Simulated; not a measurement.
# Al (Fm-3m): ballistic conductance

Aim: how many channels does Al (Fm-3m) offer at the Fermi level, and how does that depend on direction?

Program: an electronic-structure code. Level of theory: plane-wave DFT, PBE, PAW files; ballistic transport by layer matching (Landauer), zero bias. Results are calculated unless marked as measured.

## 1. Starting point

It takes space group Fm-3m (No. 225, cubic). The conventional cell has a = 4.048 Å, b = 4.048 Å, c = 4.048 Å, α = 90.00°, β = 90.00°, γ = 90.00°. Nearest to Al lie 12 Al at 2.86 Å.

## 2. The bulk crystal

A single point of the primitive cell comes first: the pressure and the density of states show where the cell and the Fermi level stand, and the states by energy give velocity sums over the whole Fermi surface.

The input, input.yaml:

```yaml
crystal:
  lattice:
    - [0.0, 2.023985, 2.023985]
    - [2.023985, 0.0, 2.023985]
    - [2.023985, 2.023985, 0.0]
  atoms:
    - { symbol: Al, position: [0.0, 0.0, 0.0] }
hamiltonian:
  xc: pbe
scf:
  occupations: { method: methfessel_paxton, width: 0.1 }
kpoints:
  mp_grid: { grid: [17, 17, 17] }
output:
  states_by_energy: { minimum_broadening: 0.025 }
  dos: { projected: false, e_range: [-8, 6], de: 0.05 }
  forces: true
  stress: true
  write_potential: true
  write_density: true
  volumetric_format: npy
  elf: true
```

The run is started by

```
$ dft run input.yaml --threads 4 --pin off --max-ram 14336MiB --backend cpu --events-out ev --progress --plain --runs-dir out
```

Numbers of over 12 decimals in the logs are rounded to 6 here.

Log:

```text
Engine: dft, aarch64-unknown-linux-gnu
Pseudopotentials: kind: paw
Pseudopotential: Al, paw, valence charge 3, recommended cutoff 420 eV (normal), Al.paw
Functional definition: PBE
  parameter kappa = 0.804
  parameter beta = 0.066725
  exchange = pbe_x(kappa = kappa, mu = beta*pi^2/3)
  correlation = pbe_c(beta = beta)
Crystal: 1 atoms, lattice volume = 16.583 Å³
Basis set: ecut = 420 eV, 331 PW (Γ), exchange–correlation on 40×40×40 points (8 copies of the dense FFT grid, shifted against one another)
Bands: 6, of which v1, the nominal top of the filled ones, is band 2 counted from 1 (1 counted from 0)
Symmetry: 48 space group operations
Space group: Fm-3m (ITA 225), of the structure as read, at distance tolerance 2.6e-5 Å
k-points: 165 of 4913
Non-local potential: Al, projectors of the file, l = 0: 2, l = 1: 2, l = 2: 1
PAW form: soft (Blöchl's): semilocal exchange-correlation on the pseudo side does not see the compensation charge
PAW one-centre angular grid: Al, 110 points (default); XC on 64 Gauss nodes
Initial density: superposition of atomic densities (neutral atoms: chi_scale 0, normalization atom), corrected by the library's trained network
Initial wavefunctions: pseudopotential atomic-orbital guess
Functional: x = pbe(κ = 0.804, μ = 0.219515), c = pbe(β = 0.066725)
SCF iter   1: F=—  HF=-537.504261 eV  |F-HF|=—  |Δ(HF+E_count)|=         —  Δρ=4.85e-4  dr2=1.39e-5  ethr=1.77e-3  ⟨swp⟩=4.7  Hψ=8384  notcnv=0
preconditioner: auto → none  [metal: Δε(μ)=0.043 eV  Ē_g=13.158 eV  σ=0.100 eV  W_gap=0.34  n_scr=0 (ndim 8)  ℏωp=15.8 eV  f_vac=0.000  D(μ)=0.63/eV (n_scr^D=0)]
SCF iter   2: F=—  HF=-537.504306 eV  |F-HF|=—  |Δ(HF+E_count)|=   4.46e-5  S|Δr|=    0.00e0  Δρ=2.39e-4  dr2=2.86e-6  ethr=4.65e-7  ⟨swp⟩=2.0  Hψ=2518  notcnv=0
SCF iter   3: F=-537.504316 eV  HF=-537.504316 eV  |F-HF|=7.21e-9  |Δ(HF+E_count)|=   1.08e-5  S|Δr|=    0.00e0  Δρ=1.73e-5  dr2=4.04e-8  ethr=3.33e-9  ⟨swp⟩=6.0  Hψ=4942  notcnv=0
SCF 1 converged in 3 iterations: F = -537.504316 eV  dr2 = 4.04e-8
  greatest PAW one-centre occupation: 0.446 electrons in one spin orbital (limit 2), on the Al atom at site 0 (counted from 0), in its partial waves of l = 0
NSCF: frozen V_eff on 8 k-points
SCF converged after 3 iterations
Stability not checked: this state was not tested for a lower state beside it, because cold or Methfessel-Paxton smearing, or corrected tetrahedra, fill the levels in a way that the test cannot read (fill_not_monotonic; see scf.lower_state_search)
Free energy (F): -537.504316 eV
Harris-Foulkes:  -537.504316 eV  (|F-HF|=7.21e-9)
Internal energy: -537.503725 eV  (E = F + TS)
E sigma→0 (E₀):  -537.504169 eV
Entropy (-TS):   -0.000591 eV (-0.591 meV/atom)
Fermi energy:    7.895261 eV
--- Per-component energies (eV) ---
  E_band       = 10.453199
  E_kinetic    = 22.689967
  E_local      = 9.819023  (includes V_loc(G=0)·N_el)
  E_nonlocal   = 10.301398
  E_hartree    = 0.103949
  E_xc         = -39.697800
  E_vxc        = -28.913150  (∫ρ·V_xc dr)
  E_paw        = -467.327486  (= ΣΔE_a)
  E_vpaw       = -3.651850  (= ΣTr[D̂ρ^β])
  E_aug_tail   = -0.000002  (compensation charges beyond the density's cutoff)
  E_ewald      = -73.392774
  E_smearing   = -0.000591  (= −TS)
  E_closure    = 0.000000  (closes the sum)
  Σ components = -537.504316   (vs F -537.504316, Δ=0.00e0)
--- Forces (eV/Å), atoms counted from 1 ---
  atom   1  Al     0.00000000     0.00000000     0.00000000
  max |Σ_I F_I| component: 7.70e-33 eV/Å
--- Stress (GPa, compression-positive) ---
       -0.446759      -0.000000       0.000000
        0.000000      -0.446759       0.000000
        0.000000      -0.000000      -0.446759
  P = ⅓ Tr σ = -0.4468 GPa (-4.468 kbar)
--- Band table (eV; the first three rows and the last of 165) ---
  k-point 0: bands = ["-3.2002", "20.3873", "20.3873", "20.3873", "21.9430", "21.9430"]
  k-point 1: bands = ["-3.1065", "18.7885", "20.0649", "20.0649", "22.4089", "22.4089"]
  k-point 2: bands = ["-2.8257", "16.4540", "19.5424", "19.5424", "22.5620", "23.3196"]
  k-point 164: bands = ["6.3159", "7.3332", "8.4123", "9.2247", "22.9176", "23.6608"]
```

Elapsed: 18 s, on 4 threads of Arm Neoverse V1, shared host; peak memory 0.63 GiB; 68 s of CPU time.

In the SCF lines HF is the Harris–Foulkes energy and dr2 the Hartree energy of the density residual, in eV; the loop may stop once dr2 is under the threshold and the program's other checks hold. Hψ counts applications of the Hamiltonian.

This step gave:

```yaml
free_energy: -537.5043 eV
energy_at_zero_smearing: -537.5042 eV
fermi_energy: 7.895 eV
pressure: -0.4468 GPa
```

The density of states has structure finer than the step of the table below, so its rows give means over 0.5 eV, whole bins alone (the curve runs from -8 to 6 eV). Peaks (eV: height): -4.80: 0.347, -3.55: 0.396, -3.00: 0.415, -0.75: 0.457, 5.60: 0.623.

Cut short of the highest computed levels, where the bands run out. The density of states by energy, zero at the Fermi level; means over each step:

| energy (eV) | density of states (states/eV a cell) |
| --- | --- |
| -7.5 | 0.225 |
| -7.0 | 0.242 |
| -6.5 | 0.258 |
| -6.0 | 0.274 |
| -5.5 | 0.289 |
| -5.0 | 0.324 |
| -4.5 | 0.322 |
| -4.0 | 0.305 |
| -3.5 | 0.354 |
| -3.0 | 0.388 |
| -2.5 | 0.377 |
| -2.0 | 0.340 |
| -1.5 | 0.343 |
| -1.0 | 0.412 |
| -0.5 | 0.403 |
| 0.0 | 0.367 |
| 0.5 | 0.430 |
| 1.0 | 0.439 |
| 1.5 | 0.422 |
| 2.0 | 0.445 |
| 2.5 | 0.462 |
| 3.0 | 0.472 |
| 3.5 | 0.478 |
| 4.0 | 0.498 |
| 4.5 | 0.509 |
| 5.0 | 0.549 |
| 5.5 | 0.593 |

Electrostatic potential energy in the ac plane of the conventional cell at fractional y = 0.000, with atoms of Al within 0.2 Å of it. With pseudopotentials it is smooth inside the atoms' cores, unlike the true potential.

Ten even steps from '_' (-10 eV) to '@' (10 eV), each cell a mean:
```
++::__--##@@@@@@@@%%**..__==
..__..++%%@@@@@@@@%%##--____
..::==##%%%%####%%%%%%**--..
**####%%##++----==**##%%##**
%%@@%%##==..______::**%%%%%%
@@@@@@##::__::--..__==%%@@@@
@@@@%%**....++**--__--##@@@@
@@@@%%**..__==++::__--##@@@@
@@@@%%##--____..__..++%%@@@@
##%%%%%%**--....::==##%%%%##
--==**##%%##****####%%##++--
____::**%%%%%%%%@@%%##==..__
--..__==%%@@@@@@@@@@##::__::
**--__--##@@@@@@@@%%**....++
```
Columns run along a (4.0 Å; values clipped at the 3rd and 97th percentile), rows up along c (4.0 Å), edges of the conventional cell, whose origin can differ from the input's. Atoms in or near the plane, at fractional coordinates: Al at (0.00, 0.00), Al at (0.50, 0.50).

Valence density in the ac plane of the conventional cell at fractional y = 0.000, with atoms of Al within 0.2 Å of it. It is the smooth field of the valence electrons, not physical close to the nuclei.

Values in e/Å³, 14 rows by 14 columns, each cell a mean:
```
0.07 0.09 0.15 0.20 0.17 0.14 0.12 0.12 0.13 0.15 0.19 0.19 0.13 0.08
0.11 0.14 0.19 0.21 0.18 0.16 0.14 0.14 0.15 0.16 0.19 0.21 0.17 0.13
0.18 0.19 0.21 0.21 0.19 0.18 0.17 0.17 0.18 0.18 0.20 0.21 0.21 0.19
0.19 0.19 0.19 0.20 0.21 0.21 0.20 0.19 0.20 0.21 0.20 0.20 0.19 0.19
0.15 0.16 0.17 0.19 0.21 0.19 0.15 0.14 0.17 0.20 0.21 0.18 0.16 0.15
0.13 0.13 0.16 0.19 0.19 0.14 0.09 0.08 0.11 0.17 0.20 0.18 0.15 0.13
0.11 0.13 0.15 0.19 0.18 0.11 0.07 0.07 0.08 0.14 0.19 0.17 0.14 0.12
0.12 0.13 0.15 0.19 0.19 0.13 0.08 0.07 0.09 0.15 0.20 0.17 0.14 0.12
0.14 0.15 0.16 0.19 0.21 0.17 0.13 0.11 0.14 0.19 0.21 0.18 0.16 0.14
0.17 0.18 0.18 0.20 0.21 0.21 0.19 0.18 0.19 0.21 0.21 0.19 0.18 0.17
0.19 0.20 0.21 0.20 0.20 0.19 0.19 0.19 0.19 0.19 0.20 0.21 0.21 0.20
0.14 0.17 0.20 0.21 0.18 0.16 0.15 0.15 0.16 0.17 0.19 0.21 0.19 0.15
0.08 0.11 0.17 0.20 0.18 0.15 0.13 0.13 0.13 0.16 0.19 0.19 0.14 0.09
0.07 0.08 0.14 0.19 0.17 0.14 0.12 0.11 0.13 0.15 0.19 0.18 0.11 0.07
```
Columns run along a (4.0 Å), rows up along c (4.0 Å), edges of the conventional cell, whose origin can differ from the input's. Atoms in or near the plane, at fractional coordinates: Al at (0.00, 0.00), Al at (0.50, 0.50).

ELF in the ac plane of the conventional cell at fractional y = 0.000, with atoms of Al within 0.2 Å of it. It is the smooth field of the valence electrons, not physical close to the nuclei.

Ten even steps from '_' (0.07) to '@' (0.62), each cell a mean:
```
..__--####++----==++##**..__
__::**@@%%**++==++##%%%%++..
++##@@@@@@%%##**##%%@@@@%%**
##%%@@@@@@@@####%%@@@@@@%%##
++**##@@@@**--::==%%@@%%##++
--==**%%##::______==%%##++==
::--++##++__..::__::##**==--
--==++##**..__..__--####++--
==++##%%%%++..__::**@@%%**++
**##%%@@@@%%**++##@@@@@@%%##
##%%@@@@@@%%####%%@@@@@@@@##
::==%%@@%%##++++**##@@@@**--
____==%%##++==--==**%%##::__
::__::##**==--::--++##++__..
```
Columns run along a (4.0 Å), rows up along c (4.0 Å), edges of the conventional cell, whose origin can differ from the input's. Atoms in or near the plane, at fractional coordinates: Al at (0.00, 0.00), Al at (0.50, 0.50).

The pressure of -0.45 GPa shows that this functional would shrink the cell, by an amount that the stiffness sets; the lattice is kept as given.

## 3. Current along the normal of (100)

The cell is set up so that its first two vectors span the (100) plane. A perfect crystal passes every channel, so the count of right-moving states at the Fermi level is the result. The mesh across the current, 28×28, is finer than the density's, because channels open and close sharply across the zone. Energies from -0.27 to 0.27 eV in steps of 0.036 eV cover the slope of the Fermi function at 300 K, so the program can form a conductance.

System of this step: Al. The structure is cubic, space group Fm-3m (No. 225). Conventional cell: a = 4.048 Å, b = 4.048 Å, c = 4.048 Å, α = 90.00°, β = 90.00°, γ = 90.00°. Al has 12 Al at 2.86 Å nearest. built on the (1 0 0) plane.

The input, input.yaml:

```yaml
crystal:
  lattice:
    - [2.862347037, 0.0, 0.0]
    - [0.0, 2.862347037, 0.0]
    - [0.0, 0.0, 4.04797]
  atoms:
    - { symbol: Al, position: [0.0, 0.0, 0.0] }
    - { symbol: Al, position: [0.5, 0.5, 0.5] }
hamiltonian:
  xc: pbe
scf:
  occupations: { method: methfessel_paxton, width: 0.1 }
kpoints:
  mp_grid: { grid: [14, 14, 10] }
output:
  transmission:
    leads: [[0, 0]]
    kmesh: [28, 28]
    e_range: [-0.27, 0.27]
    de: 0.036
```

Log:

```text
[...]
Crystal: 2 atoms, lattice volume = 33.165 Å³
Basis set: ecut = 420 eV, 657 PW (Γ)
Bands: 7, of which v1, the nominal top of the filled ones, is band 3 counted from 1 (2 counted from 0)
Symmetry: 32 space group operations
[...]
k-points: 216 of 1960
[...]
SCF iter   1: F=—  HF=-1074.999318 eV  |F-HF|=—  |Δ(HF+E_count)|=         —  Δρ=5.17e-4  dr2=3.74e-5  ethr=1.77e-3  ⟨swp⟩=5.1  Hψ=12073  notcnv=0
[...]
SCF iter   3: F=-1074.999448 eV  HF=-1074.999448 eV  |F-HF|=2.64e-9  |Δ(HF+E_count)|=   2.24e-5  S|Δr|=    0.00e0  Δρ=1.79e-5  dr2=7.50e-8  ethr=1.67e-9  ⟨swp⟩=2.6  Hψ=6079  notcnv=0
SCF 1 converged in 3 iterations: F = -1074.999448 eV  dr2 = 7.50e-8
[...]
transmission: 60 of 600 steps passed
transmission: 120 of 600 steps passed
[...]
transmission: 600 of 600 steps passed
SCF converged after 3 iterations
[...]
Free energy (F): -1074.999448 eV
[...]
Internal energy: -1074.999084 eV  (E = F + TS)
E sigma→0 (E₀):  -1074.999357 eV
Entropy (-TS):   -0.000364 eV (-0.182 meV/atom)
Fermi energy:    7.890758 eV
[...]
--- Band table (eV; the first three rows and the last of 216) ---
[...]
--- Transmission ---
  basis      : 69 plane waves across, 5 finite elements along
  points     : 120, standing for a mesh of 28 x 28
  filling    : by the input's occupations and mesh, since the crystals that have channels conduct as metals do. If one of these is a semiconductor, that mesh has misplaced its level
  energies   : 16 from -0.270000 to 0.270000 eV about the Fermi level, 0.036000 eV apart; the leads are filled to 0.000000 eV, and channels, transmission and decay are at 0.018000 eV
  crystal 0  : Al2, at the sites [0, 0], period 4.0480 Å: whole cells are its period
    offset         : up to 0.0000 Å between an atom of the period and one for which it stands
    filled         : 3.6 meV under the level at which it is neutral
    channels       : 1.613520e0 a spin
    conductance    : 1.5335e15 S/m² at 300 K; may be off by some 0.0 % by where its bands' edges are placed, 4.9 % from the k-mesh, 0.0 % from the distance to neutral
    slowest decay  : 0.0143 /Å at (0.5000, 0.4286)
```

Run time: 20 s. Hardware: 4 threads; peak memory 0.32 GiB.

Numbers from this step:

- free energy: -1074.9994 eV
- energy at zero smearing: -1074.9994 eV
- Fermi energy: 7.891 eV
- cell area: 8.193 Å²
- ballistic conductance of the lead: 1.53e15 S/m²
- estimated errors of the lead's conductance: 0, 4.9, 0 % (band edges, k-mesh, distance from neutral)
- lead conductance per cell: 1.622 G₀

Per spin. Open channels, zone mean, lead against energy, zero at the Fermi level:

| energy (eV) | open channels, zone mean, lead |
| --- | --- |
| -0.270 | 1.56 |
| -0.234 | 1.56 |
| -0.198 | 1.57 |
| -0.162 | 1.56 |
| -0.126 | 1.57 |
| -0.090 | 1.60 |
| -0.054 | 1.62 |
| -0.018 | 1.62 |
| 0.018 | 1.61 |
| 0.054 | 1.61 |
| 0.090 | 1.68 |
| 0.126 | 1.71 |
| 0.162 | 1.68 |
| 0.198 | 1.72 |
| 0.234 | 1.71 |
| 0.270 | 1.69 |

Open channels over k1 and k2. At -0.0180 eV from the Fermi level (the log's summary may quote the solved energy on the other side of it).

Ten even steps from '0' (0.86) to '9' (4.00), each cell a mean:
```
0991233333333333333333332199
9566323333322222223333323665
5226643311100000001113346622
3331661000000000000000166133
3333302000113333311000203333
3333200020233333332020002333
3333000010011111110010000333
3333000300000000000003000333
3330001330000000000033100033
3330003330000000000033300033
3330003330000000000033300033
3330003330000000000033300033
3330002330000000000033200033
3332000310000000000013000233
3333000000000000000000000333
3333100020133333331020001333
3333302000223333322000203333
3331541000001111100000145133
4316653300000000000003356613
9366413333311111113333314663
2983233333333333333333332389
7097333333333333333333333790
```
Columns: k1 (b1) from -0.5 to 0.464; rows upwards: k2 (b2) from -0.5 to 0.464.

K parallel (0, 0); listed up to 1.5 Å⁻¹. Im kz of the slowest decaying states against energy, zero at the Fermi level:

| energy (eV) | decay 1 (Å⁻¹) | decay 2 (Å⁻¹) | decay 3 (Å⁻¹) |
| --- | --- | --- | --- |
| -0.270 | 1.21 | 1.37 | - |
| -0.234 | 1.21 | 1.36 | - |
| -0.198 | 1.21 | 1.36 | - |
| -0.162 | 1.20 | 1.35 | - |
| -0.126 | 1.20 | 1.35 | - |
| -0.090 | 1.19 | 1.34 | 1.50 |
| -0.054 | 1.19 | 1.34 | 1.50 |
| -0.018 | 1.19 | 1.34 | 1.49 |
| 0.018 | 1.18 | 1.33 | 1.49 |
| 0.054 | 1.18 | 1.33 | 1.49 |
| 0.090 | 1.17 | 1.32 | 1.49 |
| 0.126 | 1.17 | 1.32 | 1.48 |
| 0.162 | 1.17 | 1.31 | 1.48 |
| 0.198 | 1.16 | 1.31 | 1.48 |
| 0.234 | 1.16 | 1.31 | 1.47 |
| 0.270 | 1.15 | 1.30 | 1.47 |

The program's largest error estimate for it is 4.9 %, from the k-mesh.

By hand: G/A = G0 N/A = 7.748×10⁻⁵ S × 1.622 / 8.193×10⁻²⁰ m² = 1.53×10¹⁵ S/m², with N the thermal mean of the channels per spin.

## 4. Current along the normal of (110)

The cell is set up so that its first two vectors span the (110) plane. A perfect crystal passes every channel, so the count of right-moving states at the Fermi level is the result.

This run holds the same structure in another cell (b 2.862 → 4.048 Å, c 4.048 → 2.862 Å).

The input, input.yaml:

```yaml
crystal:
  lattice:
    - [2.862347037, 0.0, 0.0]
    - [0.0, 4.04797, 0.0]
    - [0.0, 0.0, 2.862347037]
  atoms:
    - { symbol: Al, position: [0.0, 0.0, 0.0] }
    - { symbol: Al, position: [0.5, 0.5, 0.5] }
hamiltonian:
  xc: pbe
scf:
  occupations: { method: methfessel_paxton, width: 0.1 }
kpoints:
  mp_grid: { grid: [14, 10, 14] }
output:
  transmission:
    leads: [[0, 0]]
    kmesh: [28, 20]
    e_range: [-0.27, 0.27]
    de: 0.036
```

Log:

```text
[...]
Crystal: 2 atoms, lattice volume = 33.165 Å³
Basis set: ecut = 420 eV, 657 PW (Γ)
Bands: 7, of which v1, the nominal top of the filled ones, is band 3 counted from 1 (2 counted from 0)
Symmetry: 32 space group operations
[...]
k-points: 216 of 1960
[...]
SCF iter   1: F=—  HF=-1074.999323 eV  |F-HF|=—  |Δ(HF+E_count)|=         —  Δρ=5.17e-4  dr2=3.73e-5  ethr=1.77e-3  ⟨swp⟩=5.1  Hψ=12068  notcnv=0
[...]
SCF iter   3: F=-1074.999448 eV  HF=-1074.999448 eV  |F-HF|=2.81e-9  |Δ(HF+E_count)|=   2.24e-5  S|Δr|=    0.00e0  Δρ=1.77e-5  dr2=7.38e-8  ethr=1.67e-9  ⟨swp⟩=2.5  Hψ=6027  notcnv=0
SCF 1 converged in 3 iterations: F = -1074.999448 eV  dr2 = 7.38e-8
[...]
transmission: 68 of 660 steps passed
transmission: 132 of 660 steps passed
[...]
transmission: 660 of 660 steps passed
SCF converged after 3 iterations
[...]
Free energy (F): -1074.999448 eV
[...]
Internal energy: -1074.999084 eV  (E = F + TS)
E sigma→0 (E₀):  -1074.999357 eV
Entropy (-TS):   -0.000364 eV (-0.182 meV/atom)
Fermi energy:    7.890758 eV
[...]
--- Band table (eV; the first three rows and the last of 216) ---
[...]
--- Transmission ---
  basis      : 101 plane waves across, 4 finite elements along
  points     : 165, standing for a mesh of 28 x 20
[...]
crystal 0  : Al2, at the sites [0, 0], period 2.8623 Å: whole cells are its period
[...]
filled         : 6.9 meV under the level at which it is neutral
    channels       : 2.162500e0 a spin
[...]
slowest decay  : 0.0087 /Å at (0.5000, 0.4500)
```

Elapsed: 52 s, on 4 threads; peak memory 0.35 GiB; 3.1 min of CPU time.

This step gave:

| Item | Value |
| --- | --- |
| cell area | 11.59 Å² |
| ballistic conductance of the lead | 1.47e15 S/m² |
| estimated errors of the lead's conductance | 0, 5.9, 0.2 % (band edges, k-mesh, distance from neutral) |
| lead conductance per cell | 2.193 G₀ |

Per spin. The open channels, zone mean, lead by energy, zero at the Fermi level:

| energy (eV) | open channels, zone mean, lead |
| --- | --- |
| -0.270 | 2.05 |
| -0.234 | 2.10 |
| -0.198 | 2.10 |
| -0.162 | 2.09 |
| -0.126 | 2.10 |
| -0.090 | 2.13 |
| -0.054 | 2.17 |
| -0.018 | 2.18 |
| 0.018 | 2.16 |
| 0.054 | 2.23 |
| 0.090 | 2.23 |
| 0.126 | 2.22 |
| 0.162 | 2.24 |
| 0.198 | 2.26 |
| 0.234 | 2.29 |
| 0.270 | 2.28 |

Open channels over k1 and k2. At -0.0180 eV from the Fermi level (the log's summary may quote the solved energy on the other side of it).

Values, 12 rows by 16 columns, each cell a mean:
```
0.69 1.26 1.94 2.40 2.00 2.00 2.00 2.00 2.00 2.00 2.00 2.00 2.43 1.91 1.83 1.26
2.00 3.60 2.43 1.23 2.46 2.00 2.00 2.00 2.00 2.00 2.00 2.00 2.20 1.40 3.20 3.60
3.14 3.54 2.83 1.00 1.89 2.00 2.00 2.00 2.00 2.00 2.00 2.00 1.46 1.57 3.37 2.86
3.83 2.17 2.77 1.86 1.86 2.14 2.00 2.00 2.00 2.00 2.00 2.57 1.00 2.71 2.37 2.83
2.57 2.86 2.14 1.69 1.77 2.17 2.29 2.80 2.80 2.69 2.03 2.54 1.00 2.14 2.43 2.89
2.00 2.51 2.89 2.54 2.29 2.80 2.31 3.00 3.00 2.77 2.31 3.11 2.11 2.51 2.91 2.17
2.17 2.91 2.37 1.34 1.60 2.23 1.86 3.00 3.00 2.66 1.69 2.49 1.00 1.80 2.77 2.66
3.43 2.46 2.43 1.86 1.86 2.14 2.14 2.20 2.20 2.20 2.06 2.57 1.00 2.60 2.14 2.94
3.49 2.86 2.83 1.34 1.60 2.06 2.00 2.00 2.00 2.00 2.00 2.23 1.00 2.03 2.97 2.80
2.57 3.83 2.77 1.00 2.57 2.00 2.00 2.00 2.00 2.00 2.00 2.00 2.14 1.46 3.60 3.31
1.37 2.29 2.00 2.00 2.11 2.00 2.00 2.00 2.00 2.00 2.00 2.00 2.37 1.63 2.23 2.69
0.00 0.23 1.14 3.43 2.00 2.00 2.00 2.00 2.00 2.00 2.00 2.00 2.69 2.57 0.69 0.00
```
Columns: k1 (b1) from -0.5 to 0.464; rows upwards: k2 (b2) from -0.5 to 0.45.

K parallel (0, 0); listed up to 1.5 Å⁻¹. Table of Im kz of the slowest decaying states by energy, zero at the Fermi level:

| energy (eV) | decay 1 (Å⁻¹) | decay 2 (Å⁻¹) |
| --- | --- | --- |
| -0.270 | 1.36 | 1.37 |
| -0.234 | 1.36 | 1.37 |
| -0.198 | 1.35 | 1.37 |
| -0.162 | 1.35 | 1.36 |
| -0.126 | 1.34 | 1.36 |
| -0.090 | 1.34 | 1.36 |
| -0.054 | 1.33 | 1.35 |
| -0.018 | 1.33 | 1.35 |
| 0.018 | 1.33 | 1.35 |
| 0.054 | 1.32 | 1.34 |
| 0.090 | 1.32 | 1.34 |
| 0.126 | 1.31 | 1.34 |
| 0.162 | 1.31 | 1.33 |
| 0.198 | 1.30 | 1.33 |
| 0.234 | 1.30 | 1.33 |
| 0.270 | 1.29 | 1.33 |

The ballistic conductance of the lead is 1.5e15 S/m², 4.4 % under the 1.5e15 S/m² of the last finished run, within the error estimates, leads' steps apart, of 4.9 and 5.9 %.

(Part 1 of 3 ends here.)

[Logs are printed without paths, hosts, clocks, repeated set-up lines and the standing remarks that a program may print on its own settings, such as how far it seeks lower states.]

[Hosts, paths, dates, database ids (printed as entryN), source tags and the programs' standing remarks are cut or masked in the printed files.]
